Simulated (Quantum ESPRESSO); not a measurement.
# PtSe2: valence-band photoemission, part 4 of 16

Aim: the valence spectrum of PtSe2 from He I to hard X-rays, and which orbitals make each feature.

From the literature, measured:
- Band energy, bulk type-II Dirac point on Gamma-A at kz = 0.37 c*, against Fermi level: -1.48 eV (ARPES; single crystal cleaved in situ; 20 K). “Experimental evidence of type-II Dirac fermions in PtSe2”, 2017, arxiv:1703.04242.

Quantum ESPRESSO 7.5; DFT, PBE, plane waves, ultrasoft GBRV pseudopotentials, scalar-relativistic (the session's first sound run).

So far. Step 2 (The base run: self-consistent run): The run ends at a pressure of 6.88 GPa, with forces up to 0.56 eV/Å.

The database entry behind the starting cell has ideal inner coordinates that were not refined, so it need not match the best structure at ambient conditions.

## 4. Projected DOS and spectra (continued)

Shapes are the site's partial DOS without matrix elements, which overweights lines from ligand s bands. Table of intensity by emission energy less the core level's binding energy, zero at the Fermi level; read off at these points; values in % of the unpolarised maximum:

```
emission energy less the core level's binding energy (eV)  Pt L-beta5  Se K-beta valence  Se K-beta valence, E along x  Se K-beta valence, E along y  Se K-beta valence, E along z  Se L3-N1
                                                    -17.0        7.35               2.71                          2.58                          2.58                          2.97      8.81
                                                    -16.0        9.02               3.52                          3.28                          3.28                          4.00      21.3
                                                    -15.0        11.1               4.59                          4.23                          4.23                          5.33      53.2
                                                    -14.0        13.3               5.50                          5.12                          5.12                          6.25      97.8
                                                    -13.0        15.5               6.17                          5.94                          5.94                          6.65      64.1
                                                    -12.0        18.2               7.37                          7.36                          7.36                          7.41      20.8
                                                    -11.0        22.2               9.82                          10.0                          10.0                          9.42      8.86
                                                    -10.0        28.8               14.5                          15.0                          15.0                          13.4      5.07
                                                     -9.0        38.8               24.0                          25.2                          25.2                          21.5      3.61
                                                     -8.0        53.3               44.5                          47.3                          47.3                          38.9      3.63
                                                     -7.0        71.1               76.1                          80.8                          80.8                          66.7      5.54
                                                     -6.0        87.6               95.4                          99.3                          99.3                          87.5      7.98
                                                     -5.0        98.0               94.6                          94.3                          94.3                          95.4      8.92
                                                     -4.4       100.0               92.0                          90.2                          90.2                          95.6      8.00
                                                     -4.0        99.2               91.4                          88.7                          88.7                          96.8      7.14
                                                     -3.0        90.3               97.2                          89.8                          89.8                           112      6.90
                                                     -2.4        81.0              100.0                          90.0                          90.0                           120      6.41
                                                     -2.0        74.0               97.9                          87.5                          87.5                           118      5.99
                                                     -1.0        56.1               74.4                          66.2                          66.2                          90.7      4.02
                                                      0.0        40.8               43.1                          37.6                          37.6                          54.1      2.03
                                                      1.0        29.5               23.1                          20.3                          20.3                          28.7     0.936
```

Recipe: projected DOS times atomic cross section and asymmetry factor (linear light, 0° from the polarisation), occupied states only, Fermi edge at 20 K, a Lorentzian width of 0.1 eV growing by 0.03 eV per eV of binding energy, and a resolution of 0.6 eV. Curves are cut 10 eV under the photon energy, above any shell that the free atom's threshold puts out of reach, or at the lower edge of the window: 11.2 eV at 21.2 eV, 17.4 eV at 100 eV, 17.4 eV at 900 eV, 17.4 eV at 1486.7 eV and 17.4 eV at 9251.7 eV. Matrix elements of the solid and inelastic losses aren't modelled, nor non-dipole terms, which matter above 3 keV.

Share of each shell in the spectrum's area (%), by photon energy:

```
shell  21.2 eV  100 eV  900 eV  1486.7 eV  9251.7 eV
Pt 5d     40.3    79.9    57.0       64.0       55.3
Pt 6s      0.1     0.3     0.8        0.8        3.0
Se 4s      0.0    13.6    16.1       14.9       30.5
Se 4p     59.1     6.0    25.8       19.9        9.9
```

The DOS is smeared over a finite mesh, so a small value at the Fermi level depends on both. At the Fermi level the DOS is 0.73 states/eV a cell, and on the broadened curves Se 4p holds 57 % of the total there.

## 5. The base run: bands

The bands are solved at chosen points on the fixed potential.

Input file bands.in:

```
&control
  calculation = 'bands'
  prefix = 'pes'
  outdir = './tmp'
  pseudo_dir = './pp'
  verbosity = 'high'
/
&system
  ibrav = 0
  nat = 3
  ntyp = 2
  ecutwfc = 40.0
  ecutrho = 200.0
  occupations = 'smearing'
  nbnd = 24
  smearing = 'fd'
  degauss = 0.00147
/
&electrons
  conv_thr = 1.8e-08
  mixing_beta = 0.5
  electron_maxstep = 120
  diago_full_acc = .true.
/
ATOMIC_SPECIES
Pt 195.0840 pt_pbe_v1.4.uspp.F.UPF
Se 78.9710 se_pbe_v1.uspp.F.UPF
CELL_PARAMETERS angstrom
 3.724000000 0.000000000 0.000000000
 -1.862000000 3.225078604 0.000000000
 0.000000000 0.000000000 5.062000000
ATOMIC_POSITIONS crystal
Pt 0.000000000 0.000000000 0.000000000
Se 0.666666667 0.333333333 0.750000000
Se 0.333333333 0.666666667 0.250000000
K_POINTS crystal
93
 0.00000000 0.00000000 0.00000000 1
 0.05000000 0.00000000 0.00000000 1
 0.10000000 0.00000000 0.00000000 1
 0.15000000 0.00000000 0.00000000 1
 0.20000000 0.00000000 0.00000000 1
 0.25000000 0.00000000 0.00000000 1
 ! [... 85 more points ...]
 0.33333300 0.33333300 0.05000000 1
 0.33333300 0.33333300 0.00000000 1
```

Started as:

```bash
$ OMP_NUM_THREADS=1 mpirun -n 4 pw.x -nk 4 -in bands.in > bands.out
```

Output:

```text
[banner, memory and clock lines left out]
Program PWSCF v.7.5 starts

          URL

     Atomic positions and unit cell read from directory:
     ./tmp/pes.save/

     Message from routine setup:
     using ibrav=0 with symmetry is DISCOURAGED, use correct ibrav instead

     G-vector sticks info

     bravais-lattice index     =            0
     lattice parameter (alat)  =       7.0373  a.u.
     unit-cell volume          =     410.2690 (a.u.)^3
     number of atoms/cell      =            3
     number of atomic types    =            2
     number of electrons       =        28.00
     number of Kohn-Sham states=           24
     kinetic-energy cutoff     =      40.0000  Ry
     charge density cutoff     =     200.0000  Ry
     Exchange-correlation= SLA  PW   PBE  PBE
                           (   1   4   3   4   0   0   0)

     celldm(1)=   7.037340  celldm(2)=   0.000000  celldm(3)=   0.000000
     celldm(4)=   0.000000  celldm(5)=   0.000000  celldm(6)=   0.000000

     crystal axes: (cart. coord. in units of alat)
               a(1) = (   1.000000   0.000000   0.000000 )
               a(2) = (  -0.500000   0.866025   0.000000 )
               a(3) = (   0.000000   0.000000   1.359291 )

     reciprocal axes: (cart. coord. in units 2 pi/alat)
               b(1) = (  1.000000  0.577350 -0.000000 )
               b(2) = (  0.000000  1.154701  0.000000 )
               b(3) = (  0.000000 -0.000000  0.735678 )

     PseudoPot. # 1 for Pt read from file:
     ./pp/pt_pbe_v1.4.uspp.F.UPF
     Pseudo is Ultrasoft + core correction, Zval = 16.0
     Generated by new atomic code, or converted to UPF format
     Using radial grid of  985 points,  6 beta functions with:
                l(1) =   0
                l(2) =   0
                l(3) =   1
                l(4) =   1
                l(5) =   2
                l(6) =   2
     Q(r) pseudized with  8 coefficients,  rinner =    1.300   1.300   1.300
                                                       1.300   1.300

     PseudoPot. # 2 for Se read from file:
     ./pp/se_pbe_v1.uspp.F.UPF
     Pseudo is Ultrasoft + core correction, Zval =  6.0
     Generated by new atomic code, or converted to UPF format
     Using radial grid of  877 points,  6 beta functions with:
                l(1) =   0
                l(2) =   0
                l(3) =   1
                l(4) =   1
                l(5) =   2
                l(6) =   2
     Q(r) pseudized with  8 coefficients,  rinner =    1.300   1.300   1.300
                                                       1.300   1.300

     atomic species   valence    mass     pseudopotential
     Pt               16.00   195.08400     Pt( 1.00)
     Se                6.00    78.97100     Se( 1.00)

     12 Sym. Ops., with inversion, found

                                    s                        frac. trans.

      isym =  1     identity

 cryst.   s( 1) = (     1          0          0      )
                  (     0          1          0      )
                  (     0          0          1      )

 cart.    s( 1) = (  1.0000000 -0.0000000  0.0000000 )
                  (  0.0000000  1.0000000  0.0000000 )
                  (  0.0000000  0.0000000  1.0000000 )

      isym =  2     180 deg rotation - cart. axis [1,0,0]

 cryst.   s( 2) = (     1          0          0      )
                  (    -1         -1          0      )
                  (     0          0         -1      )

 cart.    s( 2) = (  1.0000000 -0.0000000  0.0000000 )
                  (  0.0000000 -1.0000000  0.0000000 )
                  (  0.0000000  0.0000000 -1.0000000 )

      isym =  3     120 deg rotation - cryst. axis [0,0,1]

 cryst.   s( 3) = (     0          1          0      )
                  (    -1         -1          0      )
                  (     0          0          1      )

 cart.    s( 3) = ( -0.5000000 -0.8660254  0.0000000 )
                  (  0.8660254 -0.5000000  0.0000000 )
                  (  0.0000000  0.0000000  1.0000000 )

      isym =  4     120 deg rotation - cryst. axis [0,0,-1]

 cryst.   s( 4) = (    -1         -1          0      )
                  (     1          0          0      )
                  (     0          0          1      )

 cart.    s( 4) = ( -0.5000000  0.8660254  0.0000000 )
                  ( -0.8660254 -0.5000000  0.0000000 )
                  (  0.0000000  0.0000000  1.0000000 )

      isym =  5     180 deg rotation - cryst. axis [0,1,0]

 cryst.   s( 5) = (    -1         -1          0      )
[...]
cart.    s( 5) = ( -0.5000000 -0.8660254  0.0000000 )
[...]
isym =  6     180 deg rotation - cryst. axis [1,1,0]

 cryst.   s( 6) = (     0          1          0      )
[...]
cart.    s( 6) = ( -0.5000000  0.8660254  0.0000000 )
[...]
isym =  7     inversion

 cryst.   s( 7) = (    -1          0          0      )
[...]
cart.    s( 7) = ( -1.0000000  0.0000000  0.0000000 )
[...]
isym =  8     inv. 180 deg rotation - cart. axis [1,0,0]

 cryst.   s( 8) = (    -1          0          0      )
[...]
cart.    s( 8) = ( -1.0000000  0.0000000  0.0000000 )
[...]
isym =  9     inv. 120 deg rotation - cryst. axis [0,0,1]

 cryst.   s( 9) = (     0         -1          0      )
[...]
cart.    s( 9) = (  0.5000000  0.8660254  0.0000000 )
[...]
isym = 10     inv. 120 deg rotation - cryst. axis [0,0,-1]

 cryst.   s(10) = (     1          1          0      )
[...]
cart.    s(10) = (  0.5000000 -0.8660254  0.0000000 )
[...]
isym = 11     inv. 180 deg rotation - cryst. axis [0,1,0]

 cryst.   s(11) = (     1          1          0      )
                  (     0         -1          0      )
                  (     0          0          1      )

 cart.    s(11) = (  0.5000000  0.8660254  0.0000000 )
                  (  0.8660254 -0.5000000  0.0000000 )
                  (  0.0000000  0.0000000  1.0000000 )

      isym = 12     inv. 180 deg rotation - cryst. axis [1,1,0]

 cryst.   s(12) = (     0         -1          0      )
                  (    -1          0          0      )
                  (     0          0          1      )

 cart.    s(12) = (  0.5000000 -0.8660254  0.0000000 )
                  ( -0.8660254 -0.5000000  0.0000000 )
                  (  0.0000000  0.0000000  1.0000000 )

   Cartesian axes

     site n.     atom                  positions (alat units)
         1        Pt     tau(   1) = (   0.0000000   0.0000000   0.0000000  )
[...]
k(    5) = (   0.2000000   0.1154701   0.0000000), wk =   0.0215054
        k(    6) = (   0.2500000   0.1443376   0.0000000), wk =   0.0215054
        k(    7) = (   0.3000000   0.1732051   0.0000000), wk =   0.0215054
        k(    8) = (   0.3500000   0.2020726   0.0000000), wk =   0.0215054
        k(    9) = (   0.4000000   0.2309401   0.0000000), wk =   0.0215054
        k(   10) = (   0.4500000   0.2598076   0.0000000), wk =   0.0215054
        k(   11) = (   0.5000000   0.2886751   0.0000000), wk =   0.0215054
        k(   12) = (   0.4833333   0.3175426   0.0000000), wk =   0.0215054
        k(   13) = (   0.4666666   0.3464100   0.0000000), wk =   0.0215054
        k(   14) = (   0.4499999   0.3752775   0.0000000), wk =   0.0215054
        k(   15) = (   0.4333332   0.4041450   0.0000000), wk =   0.0215054
        k(   16) = (   0.4166665   0.4330124   0.0000000), wk =   0.0215054
[...]
cryst. coord.
[...]
k(   86) = (   0.3333330   0.3333330   0.3500000), wk =   0.0215054
        k(   87) = (   0.3333330   0.3333330   0.3000000), wk =   0.0215054
        k(   88) = (   0.3333330   0.3333330   0.2500000), wk =   0.0215054
        k(   89) = (   0.3333330   0.3333330   0.2000000), wk =   0.0215054
        k(   90) = (   0.3333330   0.3333330   0.1500000), wk =   0.0215054
        k(   91) = (   0.3333330   0.3333330   0.1000000), wk =   0.0215054
        k(   92) = (   0.3333330   0.3333330   0.0500000), wk =   0.0215054
        k(   93) = (   0.3333330   0.3333330   0.0000000), wk =   0.0215054

     Dense  grid:    19543 G-vectors     FFT dimensions: (  32,  32,  45)

     Smooth grid:    14013 G-vectors     FFT dimensions: (  30,  30,  40)

     Dynamical RAM for                 wfc:       0.64 MB

     Dynamical RAM for     wfc (w. buffer):       0.64 MB

     Dynamical RAM for           str. fact:       0.60 MB

     Dynamical RAM for           local pot:       0.00 MB

     Dynamical RAM for          nlocal pot:       1.44 MB

     Dynamical RAM for                qrad:       2.27 MB

     Dynamical RAM for          rho,v,vnew:       1.95 MB

     Dynamical RAM for           G-vectors:       1.23 MB

     Dynamical RAM for          h,s,v(r/c):       0.11 MB

     Dynamical RAM for          <psi|beta>:       0.02 MB

     Dynamical RAM for                 psi:       1.28 MB

     Dynamical RAM for                hpsi:       1.28 MB

     Dynamical RAM for                spsi:       1.28 MB

     Dynamical RAM for      wfcinit/wfcrot:       1.30 MB

     Dynamical RAM for           addusdens:      14.24 MB

     The potential is recalculated from file :
     ./tmp/pes.save/charge-density

     negative rho (up, down):  1.724E-01 0.000E+00
     Starting wfcs are   20 randomized atomic wfcs +    4 random wfcs

     Band Structure Calculation
     Davidson diagonalization with overlap

     Computing kpt #:     1  of    24 on this pool

     Computing kpt #:     2  of    24 on this pool

     Computing kpt #:     3  of    24 on this pool

     Computing kpt #:     4  of    24 on this pool

     Computing kpt #:     5  of    24 on this pool

     Computing kpt #:     6  of    24 on this pool

     Computing kpt #:     7  of    24 on this pool

     Computing kpt #:     8  of    24 on this pool

     Computing kpt #:     9  of    24 on this pool

     Computing kpt #:    10  of    24 on this pool

     Computing kpt #:    11  of    24 on this pool

     Computing kpt #:    12  of    24 on this pool

     Computing kpt #:    13  of    24 on this pool

     Computing kpt #:    14  of    24 on this pool

     Computing kpt #:    15  of    24 on this pool

     Computing kpt #:    16  of    24 on this pool

     Computing kpt #:    17  of    24 on this pool

     Computing kpt #:    18  of    24 on this pool

     Computing kpt #:    19  of    24 on this pool

     Computing kpt #:    20  of    24 on this pool

     Computing kpt #:    21  of    24 on this pool

     Computing kpt #:    22  of    24 on this pool

     Computing kpt #:    23  of    24 on this pool

     Computing kpt #:    24  of    24 on this pool

     ethr =  6.43E-11,  avg # of iterations = 57.6

     End of band structure calculation

          k = 0.0000 0.0000 0.0000 (  1753 PWs)   bands (ev):

   -42.6526 -42.6526 -42.5645  -4.4953  -1.6660   4.0250   4.7306   4.7306
     7.1924   7.1924   8.6385  10.1546  10.1546  11.6320  12.6908  12.6908
    14.8416  15.4414  18.5286  18.5286  23.0536  23.5878  23.5878  23.6054

          k = 0.0500 0.0289 0.0000 (  1727 PWs)   bands (ev):

   -42.6529 -42.6527 -42.5644  -4.4668  -1.6791   4.0588   4.7493   4.7511
     7.1568   7.1714   8.5839  10.0373  10.1305  11.5602  12.6090  12.6946
    15.0772  15.6150  18.4087  18.6255  22.5343  22.8388  23.0148  23.2578

          k = 0.1000 0.0577 0.0000 (  1739 PWs)   bands (ev):

   -42.6538 -42.6529 -42.5643  -4.3821  -1.7173   4.1582   4.8035   4.8121
     7.0397   7.1142   8.4152   9.7738  10.0509  11.3118  12.5182  12.7165
    15.5902  16.0782  18.1594  18.8977  21.5006  22.1470  22.1791  23.5656

          k = 0.1500 0.0866 0.0000 (  1742 PWs)   bands (ev):

   -42.6552 -42.6532 -42.5641  -4.2444  -1.7774   4.3174   4.8887   4.9133
     6.8098   7.0374   8.1601   9.5122   9.9021  10.9027  12.5268  12.7777
    16.0786  16.6219  18.1021  19.2821  20.6134  21.4300  21.5704  23.6548

          k = 0.2000 0.1155 0.0000 (  1748 PWs)   bands (ev):

   -42.6569 -42.6536 -42.5639  -4.0593  -1.8551   4.5214   4.9964   5.0554
     6.4407   6.9636   7.9156   9.2992   9.6807  10.4226  12.5610  12.8871
    16.1930  17.1408  18.5292  19.6127  19.9260  20.8708  21.2532  23.6679

          k = 0.2500 0.1443 0.0000 (  1746 PWs)   bands (ev):

   -42.6588 -42.6541 -42.5636  -3.8349  -1.9460   4.7287   5.1134   5.2382
[...]
k = 0.3000 0.1732 0.0000 (  1752 PWs)   bands (ev):

[...]
k = 0.3500 0.2021 0.0000 (  1756 PWs)   bands (ev):

[...]
k = 0.4000 0.2309 0.0000 (  1756 PWs)   bands (ev):

[...]
k = 0.4500 0.2598 0.0000 (  1752 PWs)   bands (ev):

[...]
k = 0.5000 0.2887 0.0000 (  1756 PWs)   bands (ev):

[...]
k = 0.4833 0.3175 0.0000 (  1750 PWs)   bands (ev):

[...]
k = 0.4667 0.3464 0.0000 (  1748 PWs)   bands (ev):

[...]
k = 0.4500 0.3753 0.0000 (  1753 PWs)   bands (ev):

[...]
k = 0.4333 0.4041 0.0000 (  1761 PWs)   bands (ev):

[...]
k = 0.4167 0.4330 0.0000 (  1763 PWs)   bands (ev):

[...]
k = 0.3333 0.5773 0.2575 (  1743 PWs)   bands (ev):

[...]
k = 0.3333 0.5773 0.2207 (  1758 PWs)   bands (ev):

[...]
k = 0.3333 0.5773 0.1839 (  1761 PWs)   bands (ev):

[...]
k = 0.3333 0.5773 0.1471 (  1776 PWs)   bands (ev):

[...]
k = 0.3333 0.5773 0.1104 (  1776 PWs)   bands (ev):

[...]
k = 0.3333 0.5773 0.0736 (  1764 PWs)   bands (ev):

[...]
6.4858   6.4858   7.4292   8.4032   9.2776   9.2776  11.4508  11.4508
    15.5111  18.8475  19.9801  19.9801  21.5675  22.2553  22.2553  25.5402

          k = 0.3333 0.5773 0.0368 (  1773 PWs)   bands (ev):

   -42.6613 -42.6613 -42.5625  -2.4763  -2.4763   4.3018   5.0790   5.0790
     6.4653   6.4653   7.4298   8.5021   9.3521   9.3521  11.3025  11.3025
    15.3539  18.8458  20.0136  20.0136  21.6294  22.4739  22.4739  25.4789

          k = 0.3333 0.5773 0.0000 (  1773 PWs)   bands (ev):

   -42.6613 -42.6613 -42.5625  -2.4770  -2.4770   4.2907   5.0889   5.0889
     6.4581   6.4581   7.4299   8.5366   9.3802   9.3802  11.2495  11.2495
    15.2998  18.8452  20.0232  20.0232  21.6516  22.5592  22.5592  25.4377

     XML data file, pseudopotentials, collected wavefunctions

                                        0.00s GPU  (    1638 calls)
```

Run time: 22 s. Hardware: 4 MPI ranks of Arm Neoverse V2, shared host; 89 s of CPU time.

[end of part 4 of 16]

[Logs are printed without paths, hosts, clocks, repeated set-up lines and the standing remarks that a program may print on its own settings, such as how far it seeks lower states.]

[Hosts, paths, dates, database ids (printed as entryN), source tags and the programs' standing remarks are cut or masked in the printed files.]

[Maps of the electrostatic potential energy from the unnamed code leave out the sawtooth potential of an applied field or a dipole correction, so their vacuum need not be flat; work functions include it.]

[Peak lists hold at most the 14 tallest peaks of each spectrum; further lines can be left out.]
